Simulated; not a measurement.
A series of runs on BaTiO3 (P4mm).

The database entry behind the starting cell differs from later determinations by our own check (c/a about 0.6 % short), so it need not match the best structure at ambient conditions.

The structure is tetragonal, space group P4mm (No. 99). Conventional cell: a = 4.000 Å, b = 4.000 Å, c = 4.018 Å, α = 90.00°, β = 90.00°, γ = 90.00°. Nearest to Ba lie 12 O at 2.79 to 2.88 Å. Ti has 6 O at 1.89 to 2.13 Å nearest. O has 2 Ti at 1.89 to 2.13 Å and 4 Ba at 2.83 Å nearest. O has 2 Ti at 2.00 Å and 4 Ba at 2.79 to 2.88 Å nearest. Farther neighbours and most contacts between anions are not listed.

```cif
data_structure
_symmetry_space_group_name_H-M 'P 1'
_symmetry_Int_Tables_number 1
_cell_length_a 3.9998
_cell_length_b 3.9998
_cell_length_c 4.0180
_cell_angle_alpha 90.000
_cell_angle_beta 90.000
_cell_angle_gamma 90.000
_cell_volume 64.28
loop_
_atom_site_label
_atom_site_type_symbol
_atom_site_fract_x
_atom_site_fract_y
_atom_site_fract_z
_atom_site_occupancy
Ba1 Ba 0.00000 0.00000 0.00000 1
Ti2 Ti 0.50000 0.50000 0.49000 1
O3 O 0.50000 0.50000 0.01900 1
O4 O 0.50000 0.00000 0.51700 1
O5 O 0.00000 0.50000 0.51700 1
```

The cell and positions come from the Crystallography Open Database and are kept as given unless a step says otherwise. Spin-orbit coupling is left out unless a run names it.

G0W0 on PBE, 6×6×6 mesh, hard PAW files, bands and screening cutoff raised together. Program: an electronic-structure code.

| run | 1000 / bands | G0W0 gap (eV) |
| --- | --- | --- |
| 1101 bands, 380 eV | 0.9083 | 3.355 |
| 667 bands, 270 eV | 1.499 | 3.329 |
| 188 bands, 110 eV | 5.319 | 3.264 |

Fit the values against 1000 / bands by a straight line and predict the withheld run, 402 bands, 190 eV (1000 / bands = 2.488). How good is the prediction?

Least squares: the means are x = 2.576 and y = 3.316 eV; Σ(x − x̄)(y − ȳ) = -0.2212 and Σ(x − x̄)² = 11.47, so the slope is -0.01929.

G0W0: 3.366 −0.01929 x eV, with an r.m.s. residual of 0.006 eV. It predicts 3.318 eV; the run gave 3.296 eV, a miss of −0.022 eV, 24 % of the range of the series. The form is too simple for this series.

With all rows in place the slope between neighbours lies between -0.04454 and -0.0111, so the series is no line and its intercept is not to be trusted; the two rows nearest to it give 3.396 eV.

Limits: not at the basis limit; no spin-orbit coupling.

[Paths, hosts, dates, memory and timing lines, banners, echoed tables and standing remarks are left out of the program output.]

Measured cost of this study's runs, whether or not they are used above (G0W0, PBE, BaTiO3, 5 atoms, k-mesh 6×6×6, cutoff 930 eV, contour deformation), all on 1 × NVIDIA H100 80GB HBM3 (shared by up to 3 runs) with 4 threads of AMD EPYC 7R13 (Zen 3), shared host:

| empty bands | screening cutoff | wall time |
| --- | --- | --- |
| 168 | 110 eV | 84 s |
| 382 | 190 eV | 3.1 min |
| 647 | 270 eV | 5 min |
| 1081 | 380 eV | 10 min |

[Logs are printed without paths, hosts, clocks, repeated set-up lines and the standing remarks that a program may print on its own settings, such as how far it seeks lower states.]

[Runs of the session that timed out or met a known fault of the program may be left out.]

[Cells called generated may have been cut or substituted from an entry of the Crystallography Open Database or the Materials Project.]

[Hosts, paths, dates, database ids (printed as entryN), source tags and the programs' standing remarks are cut or masked in the printed files.]
